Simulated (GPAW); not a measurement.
# Se K-edge XANES of ZnCdTeSe (R3m)

What does one-electron theory with a core hole give for the Se K edge of ZnCdTeSe (R3m)?

Method: X-ray absorption from dipole matrix elements to empty bands, plane-wave PAW LDA, in GPAW 26.7.0.

### Step 1. Set-up

Symmetry: R3m, No. 160, trigonal system. Conventional cell: a = 4.371 Å, b = 4.371 Å, c = 21.638 Å, α = 90.00°, β = 90.00°, γ = 120.00°. Nearest to Te lie 1 Zn at 2.67 Å and 3 Cd at 2.79 Å. Cd has 1 Se at 2.67 Å and 3 Te at 2.79 Å nearest. Nearest to Se lie 3 Zn at 2.61 Å and 1 Cd at 2.67 Å. Zn has 3 Se at 2.61 Å and 1 Te at 2.67 Å nearest. Farther neighbours and most contacts between anions are not listed.

### Step 2. Ground state of the crystal

The ground state comes first: it tells whether the system has a gap, which decides how the excited electron is treated.

scf.py

```python
import numpy as np
from ase import Atoms
from ase.parallel import parprint, paropen
from gpaw import GPAW, PW, FermiDirac, Mixer, MixerDif, setup_paths
from gpaw.test import gen
setup_paths.insert(0, '.')
gen('Se', name='nch1s', xcname='LDA', corehole=(1, 0, 0), write_xml=True)
from gpaw.mpi import world
world.barrier()

atoms = Atoms('TeCdSeZn',
    cell=[[2.18542877, 1.26175789, 7.21255574],
     [-2.18542877, 1.26175789, 7.21255574],
     [0, -2.52351577, 7.21255574]],
    scaled_positions=[[0.50668633, 0.50668633, 0.50668633],
     [0.11829467, 0.11829467, 0.11829467],
     [0.994869, 0.994869, 0.994869],
     [0.63015, 0.63015, 0.63015]],
    pbc=True)
atoms.calc = calc = GPAW(legacy_gpaw=True, mode=PW(430), xc='LDA', setups={2: 'nch1s'},
    kpts={'size': (7, 7, 7), 'gamma': True}, occupations=FermiDirac(0.05),
    charge=0, mixer=Mixer(0.1, 5, 50), maxiter=150,
    convergence={'density': 0.0001}, txt='scf.txt')
energy = atoms.get_potential_energy() + calc.get_reference_energy()
ef = calc.get_fermi_level()
out = dict(energy=energy, fermi=ef, forces=atoms.get_forces().tolist())
parprint(f'all-electron energy {energy:.4f} eV, Fermi level {ef:.4f} eV')
ev = np.array([[calc.get_eigenvalues(k, s) for k in range(len(calc.get_ibz_k_points()))] for s in range(calc.get_number_of_spins())])
out['homo'], out['lumo'], out['counts'] = ev[ev < ef].max(), ev[ev > ef].min(), sorted(set((ev < ef).sum((0, 2)).tolist()))
out['filled'] = (ev[:, 0] < ef).sum(1).tolist()
import json
with paropen('out.json', 'w') as f:
    json.dump(out, f)
```

Command:

```
$ OMP_NUM_THREADS=1 mpirun -n 4 gpaw python scf.py
```

Numbers of over 12 decimals in the logs are rounded to 6 here.

Output:

```text
Input parameters:
  convergence: {density: 0.0001}
  kpts: {gamma: True,
         size: (7, 7, 7)}
  maxiter: 150
  mixer: {backend: pulay,
          beta: 0.1,
          method: separate,
          nmaxold: 5,
          weight: 50}
  mode: {ecut: 430.0,
         name: pw}
  occupations: {fixmagmom: False,
                name: fermi-dirac,
                width: 0.05}
  setups: {2: nch1s}

Initialize ...

[... PAW data sets ...]

Reference energy: -451478.538133  # eV

Spin-paired calculation

[... convergence settings ...]
Symmetries present (total): 2
  [... symmetry matrices ...]

343 k-points: 7 x 7 x 7 Monkhorst-Pack grid
100 k-points in the irreducible part of the Brillouin zone
       k-points in crystal coordinates                weights
   0:     0.00000000    0.00000000    0.00000000          1/343
   1:     0.00000000    0.00000000    0.14285714          2/343
   2:     0.00000000    0.00000000    0.28571429          2/343
   3:     0.00000000    0.00000000    0.42857143          2/343
   4:     0.14285714   -0.14285714    0.00000000          2/343
   5:     0.14285714   -0.14285714    0.14285714          4/343
   6:     0.14285714   -0.14285714    0.28571429          4/343
   7:     0.14285714   -0.14285714    0.42857143          4/343
   8:     0.14285714    0.00000000   -0.42857143          4/343
   9:     0.14285714    0.00000000   -0.28571429          4/343
          ...
  99:     0.42857143    0.42857143    0.42857143          2/343

Wave functions: Plane wave expansion
  Cutoff energy: 430.000 eV
  Number of coefficients (min, max): 2402, 2437
  Pulay-stress correction: 0.000000 eV/Ang^3 (de/decut=0.000000)
  Using FFTW library
  Wavefunction extrapolation:
    Improved wavefunction reuse through dual PAW basis

Occupation numbers: Fermi-Dirac:
  width: 0.0500  # eV

Eigensolver
   Davidson(niter=2)

Densities:
  Coarse grid: 40*40*40 grid
  Fine grid: 80*80*80 grid
  Total Charge: 0.000000

Density mixing:
  Method: separate
  Backend: pulay
  Linear mixing parameter: 0.1
  old densities: 5
  Width of damping distribution: 1.1
  Damping of long wavelength oscillations: 50

[... Hamiltonian set-up ...]
Number of atoms: 4
Number of atomic orbitals: 26
Number of bands in calculation: 26
Number of valence electrons: 36
Bands to converge: occupied

... initialized

Initializing position-dependent things.

Density initialized from atomic densities
Creating initial wave functions:
  26 bands from LCAO basis set

       Se

       Zn

       Te

       Cd

Atomic positions and initial magnetic moments

Positions:
   0 Te     0.000000    0.000000   10.963510    ( 0.0000,  0.0000,  0.0000)
   1 Cd    -0.000000    0.000000    2.559621    ( 0.0000,  0.0000,  0.0000)
   2 Se     0.000000    0.000000   21.526644    ( 0.0000,  0.0000,  0.0000)
   3 Zn    -0.000000    0.000000   13.634976    ( 0.0000,  0.0000,  0.0000)

Unit cell:
           periodic     x           y           z      points  spacing
  1. axis:    yes    2.185429    1.261758    7.212556    40     0.0932
  2. axis:    yes   -2.185429    1.261758    7.212556    40     0.0932
  3. axis:    yes    0.000000   -2.523516    7.212556    40     0.0932

  Lengths:   7.641276   7.641276   7.641276
  Angles:   33.237640  33.237640  33.237640

Effective grid spacing dv^(1/3) = 0.1231

iter:   1   -13.575279
iter:   2   -13.444925   -1.36  -1.25
iter:   3   -13.168216   -1.37  -1.32
iter:   4   -13.168276   -2.47  -1.62
iter:   5   -13.190318   -1.96  -1.66
iter:   6   -13.141945   -2.55  -2.12
iter:   7   -13.139492   -3.01  -2.43
iter:   8   -13.139322c  -4.80  -3.20
iter:   9   -13.139316c  -4.69  -3.32
iter:  10   -13.139301c  -5.19  -3.35
iter:  11   -13.139319c  -4.98  -3.51
iter:  12   -13.139296c  -6.26  -3.81
iter:  13   -13.139286c  -5.52  -3.97
iter:  14   -13.139284c  -6.82  -4.29c
iter:  15   -13.139283c  -7.53c -4.35c

Converged after 15 iterations.

Dipole moment: (-0.000000, -0.000000, -23.636900) |e|*Ang

Energy contributions relative to reference atoms: (reference = -451478.538133)

Kinetic:        +18.834179
Potential:      -17.521800
External:        +0.000000
XC:             -14.655691
Entropy (-ST):   -0.001341
Local:           +0.204699
SIC:             +0.000000
--------------------------
Free energy:    -13.139954
Extrapolated:   -13.139283

Showing only first 2 kpts
 Kpt  Band  Eigenvalues  Occupancy
  0    16      3.14593    1.99323
  0    17      3.35902    1.61178
  0    18      3.35902    1.61178
  0    19      5.36255    0.00000

  1    16      2.63757    2.00000
  1    17      3.09135    1.99772
  1    18      4.25097    0.00000
  1    19      6.10872    0.00000

Fermi level: 3.43020

No gap
No difference between direct/indirect transitions

Forces in eV/Ang:
  0 Te    0.00000    0.00000   -0.10575
  1 Cd    0.00000    0.00000    0.08920
  2 Se    0.00000   -0.00000    0.13499
  3 Zn    0.00000    0.00000   -0.11844
Scalar-relativistic atomic LDA calculation for Se (Selenium, Z=34)
Core hole in 1s state (1s occupation: 2.0)
600 radial gridpoints.
|------------------------------------------------|
|------------------------------------------------|
[... the atom generator's iteration count ...]

Energy contributions:
-------------------------
Kinetic:    +2473.673807
XC:           -84.568572
Potential:  -4815.191637
-------------------------
Total:      -2426.086403

state      eigenvalue         ekin         rmax
-----------------------------------------------
1s^2.0 :  -458.454063   585.610500        0.029
2s^2.0 :   -58.944272   113.958427        0.165
2p^6.0 :   -51.926385   111.024402        0.132
3s^2.0 :    -7.811225    26.858720        0.503
3p^6.0 :    -5.612216    24.321149        0.500
3d^10.0:    -1.962010    19.216000        0.451
4s^2.0 :    -0.642093     3.714776        1.502
4p^4.0 :    -0.244602     2.288913        1.798
-----------------------------------------------
(units: Bohr and Hartree)

Generating PAW setup
Kinetic energy of the core from tauc = 2487.595922
Cutoffs:
rc(s)=1.600
rc(p)=1.900
rc(d)=1.600
rc(vbar)=1.440
rc(comp)=1.600
rc(nct)=1.900

Kinetic energy of the core states: 2457.088603
Charge: 0.0
Core electrons: 28.0
Valence electrons: 6.0
Pseudo-core charge: 1.089569
Shape function alpha=3.906
Pseudo-electron charge 7.390631
state    eigenvalue         norm
--------------------------------
4s(2) :    -0.642093     1.095786
*s    :     0.357907
4p(4) :    -0.244602     1.027373
*p    :     0.755398
*d    :     0.000000
--------------------------------

Diagonalizing with gridspacing h=0.050

state   all-electron     PAW
-------------------------------
4s:      -0.642093    -0.642657
4p:      -0.244602    -0.244988
*d:                    0.040490
*f:                    0.073581
-------------------------------
all-electron energy -451491.6774 eV, Fermi level 3.4302 eV
```

It took 72 s on 4 MPI ranks of Arm Neoverse V2, shared host; peak memory 0.28 GiB.

The mesh shows no gap, so the system is treated as a metal and the core electron is put at the Fermi level (neutral cell).

### Step 3. Spectrum without a core hole, Se atom 3

Without a hole the spectrum is the empty density of states of the right symmetry on the absorber, weighted by matrix elements. It needs only the small cell and serves as the baseline. The data set with a hole of occupation 0 only carries the core orbital.

The absorber has 3 Zn at 2.61 Å and 1 Cd at 2.67 Å (tetrahedral, site symmetry 3m).

xas.py

```python
import numpy as np
from ase import Atoms
from ase.parallel import parprint, paropen
from gpaw import GPAW, PW, FermiDirac, Mixer, MixerDif, setup_paths
from gpaw.test import gen
setup_paths.insert(0, '.')
gen('Se', name='nch1s', xcname='LDA', corehole=(1, 0, 0), write_xml=True)
from gpaw.mpi import world
world.barrier()

atoms = Atoms('TeCdSeZn',
    cell=[[2.18542877, 1.26175789, 7.21255574],
     [-2.18542877, 1.26175789, 7.21255574],
     [0, -2.52351577, 7.21255574]],
    scaled_positions=[[0.50668633, 0.50668633, 0.50668633],
     [0.11829467, 0.11829467, 0.11829467],
     [0.994869, 0.994869, 0.994869],
     [0.63015, 0.63015, 0.63015]],
    pbc=True)
atoms.calc = calc = GPAW(legacy_gpaw=True, mode=PW(430), xc='LDA', setups={2: 'nch1s'},
    kpts={'size': (9, 9, 9), 'gamma': True}, occupations=FermiDirac(0.1),
    charge=0, mixer=Mixer(0.1, 5, 50), maxiter=150,
    convergence={'density': 0.0001}, txt='scf.txt')
energy = atoms.get_potential_energy() + calc.get_reference_energy()
ef = calc.get_fermi_level()
out = dict(energy=energy, fermi=ef, forces=atoms.get_forces().tolist())
parprint(f'all-electron energy {energy:.4f} eV, Fermi level {ef:.4f} eV')
ev = np.array([[calc.get_eigenvalues(k, s) for k in range(len(calc.get_ibz_k_points()))] for s in range(calc.get_number_of_spins())])
out['homo'], out['lumo'], out['counts'] = ev[ev < ef].max(), ev[ev > ef].min(), sorted(set((ev < ef).sum((0, 2)).tolist()))
out['filled'] = (ev[:, 0] < ef).sum(1).tolist()

from ase.units import Ha
from gpaw.xas import dipole_matrix_elements
nb = int(calc.get_number_of_electrons() / 2) + 74
top, nb = nb, nb + 8 + nb // 12
nscf = calc.fixed_density(kpts={'size': (7, 7, 7), 'gamma': True}, nbands=nb,
    convergence={'bands': top, 'eigenstates': 1e-5}, maxiter=60, txt='nscf.txt')
cell = atoms.cell.array
ops = [cell.T @ U.T @ np.linalg.inv(cell.T) for U in nscf.wfs.kd.symmetry.op_scc]
E = np.arange(-25, 34, 0.1)
fwhm = np.interp(E, [4, 25], [2.33, 3.5])
Y, X, zero, highest = 0, 0, 1e9, 1e9
for spin in range(nscf.get_number_of_spins()):
    wfs = nscf.wfs
    A = dipole_matrix_elements(wfs.setups[2])
    eps = np.zeros((wfs.kd.nibzkpts, nb))
    d = np.zeros((3, A.shape[1], wfs.kd.nibzkpts, nb), complex)
    for kpt in wfs.kpt_u:
        if kpt.s == spin and 2 in kpt.P_ani:
            eps[kpt.k] = kpt.eps_n * Ha
            d[:, :, kpt.k] = (kpt.weight * wfs.nspins / 2) ** 0.5 * np.inner(A, kpt.P_ani[2])
    world.sum(eps)
    world.sum(d)
    T = np.einsum('amkn,bmkn->abkn', d, d.conj()).real
    T = sum(np.einsum('ai,ijkn,bj->abkn', R, T, R) for R in ops) / len(ops)
    empty = eps > ef
    zero, highest = min(zero, eps[empty].min()), min(highest, eps[:, top - 1].min())
    lines = [(eps, T, empty)] if spin == 0 else lines + [(eps, T, empty)]
for eps, T, empty in lines:
    f = np.einsum('aakn->akn', T).reshape(3, -1)
    x = eps.ravel() - zero
    w = np.interp(x, E, fwhm) / 2.35482
    g = np.exp(-0.5 * ((E[:, None] - x) / w) ** 2) / (w * (2 * np.pi) ** 0.5)
    Y = Y + (f * empty.ravel()) @ g.T
    X = X + (f * ~empty.ravel()) @ g.T
out.update(E=E.round(2).tolist(), xas=Y.tolist(), xes=X.tolist(), zero=zero, valid=highest - zero, nk=len(eps), nb=nb)
for i in range(0, len(E), 10):
    parprint(f'{E[i]:7.2f}', *(f'{v:10.3e}' for v in Y[:, i]))
import json
with paropen('out.json', 'w') as f:
    json.dump(out, f)
```

Command:

```
$ OMP_NUM_THREADS=1 mpirun -n 4 gpaw python xas.py
```

Output:

```text
Input parameters:
  convergence: {density: 0.0001}
  kpts: {gamma: True,
         size: (9, 9, 9)}
  maxiter: 150
  mixer: {backend: pulay,
          beta: 0.1,
          method: separate,
          nmaxold: 5,
          weight: 50}
  mode: {ecut: 430.0,
         name: pw}
  occupations: {fixmagmom: False,
                name: fermi-dirac,
                width: 0.1}
  setups: {2: nch1s}

Initialize ...

[...]
*p    :     0.755398
*d    :     0.000000
--------------------------------

Diagonalizing with gridspacing h=0.050

state   all-electron     PAW
-------------------------------
4s:      -0.642093    -0.642657
4p:      -0.244602    -0.244988
*d:                    0.040490
*f:                    0.073581
-------------------------------
all-electron energy -451491.6793 eV, Fermi level 3.5413 eV
[...]
32.00  9.610e-08  9.610e-08  9.897e-08
  33.00  9.437e-08  9.437e-08  9.490e-08
[key lines of the parts left out:]
Converged after 15 iterations.
Dipole moment: (-0.000000, -0.000000, -23.638276) |e|*Ang
Free energy:    -13.143251
Fermi level: 3.54128
```

Wall time 6.1 min (4 MPI ranks); peak memory 0.59 GiB.

The Se K spectrum, Se atom 3, no core hole (energy from the lowest empty level; intensity scaled to a mean of 1 over the first 20 eV; polarised curves are means over the symmetry-equivalent atoms):

| E (eV) | isotropic | ε ⊥ c | ε ∥ c |
| --- | --- | --- | --- |
| -2.0 | 0.00 | 0.00 | 0.00 |
| -1.4 | 0.01 | 0.01 | 0.01 |
| -0.8 | 0.05 | 0.05 | 0.04 |
| -0.2 | 0.15 | 0.17 | 0.11 |
| 0.4 | 0.34 | 0.39 | 0.25 |
| 1.0 | 0.65 | 0.72 | 0.50 |
| 1.6 | 1.00 | 1.07 | 0.87 |
| 2.2 | 1.29 | 1.30 | 1.25 |
| 2.8 | 1.41 | 1.36 | 1.50 |
| 3.4 | 1.40 | 1.33 | 1.53 |
| 4.0 | 1.36 | 1.33 | 1.41 |
| 4.6 | 1.37 | 1.42 | 1.28 |
| 5.2 | 1.42 | 1.53 | 1.20 |
| 5.8 | 1.44 | 1.58 | 1.17 |
| 6.4 | 1.43 | 1.55 | 1.19 |
| 7.0 | 1.39 | 1.46 | 1.25 |
| 7.6 | 1.31 | 1.32 | 1.29 |
| 8.2 | 1.17 | 1.13 | 1.26 |
| 8.8 | 0.99 | 0.91 | 1.15 |
| 9.4 | 0.83 | 0.74 | 1.00 |
| 10.0 | 0.74 | 0.67 | 0.87 |
| 10.6 | 0.72 | 0.68 | 0.80 |
| 11.2 | 0.75 | 0.73 | 0.79 |
| 11.8 | 0.77 | 0.76 | 0.79 |
| 12.4 | 0.79 | 0.78 | 0.80 |
| 13.0 | 0.81 | 0.81 | 0.80 |
| 13.6 | 0.84 | 0.87 | 0.79 |
| 14.2 | 0.89 | 0.94 | 0.78 |
| 14.8 | 0.91 | 0.99 | 0.76 |
| 15.4 | 0.90 | 0.98 | 0.74 |
| 16.0 | 0.86 | 0.93 | 0.73 |
| 16.6 | 0.83 | 0.88 | 0.74 |
| 17.2 | 0.84 | 0.87 | 0.77 |
| 17.8 | 0.86 | 0.88 | 0.82 |
| 18.4 | 0.89 | 0.90 | 0.88 |
| 19.0 | 0.90 | 0.90 | 0.92 |
| 19.6 | 0.90 | 0.88 | 0.93 |
| 20.2 | 0.88 | 0.86 | 0.93 |
| 20.8 | 0.87 | 0.84 | 0.92 |
| 21.4 | 0.86 | 0.83 | 0.91 |
| 22.0 | 0.85 | 0.84 | 0.88 |
| 22.6 | 0.85 | 0.85 | 0.85 |
| 23.2 | 0.83 | 0.84 | 0.80 |
| 23.8 | 0.79 | 0.80 | 0.76 |
| 24.4 | 0.75 | 0.76 | 0.74 |
| 25.0 | 0.72 | 0.72 | 0.74 |
| 25.6 | 0.73 | 0.70 | 0.77 |
| 26.2 | 0.76 | 0.73 | 0.83 |
| 26.8 | 0.83 | 0.79 | 0.89 |
| 27.4 | 0.89 | 0.86 | 0.95 |
| 28.0 | 0.94 | 0.92 | 1.00 |
| 28.6 | 0.97 | 0.94 | 1.03 |
| 29.2 | 0.96 | 0.92 | 1.04 |
| 29.8 | 0.94 | 0.90 | 1.03 |
| 30.4 | 0.93 | 0.89 | 1.01 |
| 31.0 | 0.92 | 0.89 | 0.99 |
| 31.6 | 0.92 | 0.91 | 0.96 |

Main maxima below 30 eV (height): 3.0 eV (1.41), 5.8 eV (1.44), 14.8 eV (0.91), 19.0 eV (0.90) and 28.8 eV (0.97). A K edge sees empty p states on the absorber.

The same matrix elements for filled bands give the Se K emission of Se atom 3 (ground-state approximation; energy from the lowest empty level, largest value 1):

| E (eV) | emission |
| --- | --- |
| -24.00 | 0.00 |
| -23.25 | 0.00 |
| -22.50 | 0.00 |
| -21.75 | 0.00 |
| -21.00 | 0.00 |
| -20.25 | 0.00 |
| -19.50 | 0.00 |
| -18.75 | 0.00 |
| -18.00 | 0.00 |
| -17.25 | 0.00 |
| -16.50 | 0.00 |
| -15.75 | 0.00 |
| -15.00 | 0.00 |
| -14.25 | 0.00 |
| -13.50 | 0.00 |
| -12.75 | 0.00 |
| -12.00 | 0.00 |
| -11.25 | 0.00 |
| -10.50 | 0.00 |
| -9.75 | 0.01 |
| -9.00 | 0.02 |
| -8.25 | 0.04 |
| -7.50 | 0.06 |
| -6.75 | 0.08 |
| -6.00 | 0.15 |
| -5.25 | 0.27 |
| -4.50 | 0.43 |
| -3.75 | 0.65 |
| -3.00 | 0.91 |
| -2.25 | 0.99 |
| -1.50 | 0.76 |
| -0.75 | 0.41 |
| 0.00 | 0.15 |
| 0.75 | 0.04 |
| 1.50 | 0.01 |
| 2.25 | 0.00 |
| 3.00 | 0.00 |

Emission maxima: -2.4 eV (1.00).

### Step 4. Reference energy of the supercell

The photon energy needs a difference of total energies, so the cell and mesh of the coming hole run are first run without a hole.

Edit scf.py of step 2 so:

```diff
@@ -10,13 +10,21 @@
 
-atoms = Atoms('TeCdSeZn',
-    cell=[[2.18542877, 1.26175789, 7.21255574],
-     [-2.18542877, 1.26175789, 7.21255574],
-     [0, -2.52351577, 7.21255574]],
-    scaled_positions=[[0.50668633, 0.50668633, 0.50668633],
-     [0.11829467, 0.11829467, 0.11829467],
-     [0.994869, 0.994869, 0.994869],
-     [0.63015, 0.63015, 0.63015]],
+atoms = Atoms('Te3Cd3Se3Zn3',
+    cell=[[0, 7.57054732, 0],
+     [6.5562863, 3.78527366, 0],
+     [-2.18542877, -1.26175789, -7.21255574]],
+    scaled_positions=[[0, 0.49331367, 0.47994101],
+     [0.33333333, 0.826647, 0.47994101],
+     [0.66666667, 0.15998034, 0.47994101],
+     [0, 0.88170533, 0.64511599],
+     [0.33333333, 0.21503866, 0.64511599],
+     [0.66666667, 0.548372, 0.64511599],
+     [0, 0.005131, 0.015393],
+     [0.33333333, 0.33846433, 0.015393],
+     [0.66666667, 0.67179767, 0.015393],
+     [0, 0.36985, 0.10955],
+     [0.33333333, 0.70318333, 0.10955],
+     [0.66666667, 0.03651667, 0.10955]],
     pbc=True)
-atoms.calc = calc = GPAW(legacy_gpaw=True, mode=PW(430), xc='LDA', setups={2: 'nch1s'},
-    kpts={'size': (7, 7, 7), 'gamma': True}, occupations=FermiDirac(0.05),
+atoms.calc = calc = GPAW(legacy_gpaw=True, mode=PW(430), xc='LDA', setups={6: 'nch1s'},
+    kpts={'size': (4, 4, 4), 'gamma': True}, occupations=FermiDirac(0.1),
     charge=0, mixer=Mixer(0.1, 5, 50), maxiter=150,
```

Command:

```
$ OMP_NUM_THREADS=1 mpirun -n 4 gpaw python scf.py
```

Output:

```text
Input parameters:
  convergence: {density: 0.0001}
  kpts: {gamma: True,
         size: (4, 4, 4)}
  maxiter: 150
  mixer: {backend: pulay,
          beta: 0.1,
          method: separate,
          nmaxold: 5,
          weight: 50}
  mode: {ecut: 430.0,
         name: pw}
  occupations: {fixmagmom: False,
                name: fermi-dirac,
                width: 0.1}
  setups: {6: nch1s}

Initialize ...

[...]
4s(2) :    -0.642093     1.095786
*s    :     0.357907
4p(4) :    -0.244602     1.027373
*p    :     0.755398
*d    :     0.000000
--------------------------------

Diagonalizing with gridspacing h=0.050

state   all-electron     PAW
-------------------------------
4s:      -0.642093    -0.642657
4p:      -0.244602    -0.244988
*d:                    0.040490
*f:                    0.073581
-------------------------------
all-electron energy -1354475.0385 eV, Fermi level 3.5081 eV
[key lines of the parts left out:]
Converged after 17 iterations.
Dipole moment: (7.315711, 4.223728, 34.729112) |e|*Ang
Free energy:    -39.430999
Fermi level: 3.50807
```

The job ended after 2.1 min (4 MPI ranks; peak memory 0.41 GiB; 8.3 min of CPU time).

Reference energy: -1354475.039 eV with the cores included.

(Continued in part 2 of 2.)

[Banner, clock and machine lines of the logs are left out without a mark of their own.]

[Logs are printed without paths, hosts, clocks, repeated set-up lines and the standing remarks that a program may print on its own settings, such as how far it seeks lower states.]

[Hosts, paths, dates, database ids (printed as entryN), source tags and the programs' standing remarks are cut or masked in the printed files.]

[Lists of maxima count a maximum above −3 eV only where it reaches 4 % of the highest in the window and stands out from its surroundings by 2 % of it (1.5 % where it reaches 55 %); shoulders and weaker maxima are passed over, and of the rest the first, up to two pre-edge ones and the few strongest are named.]
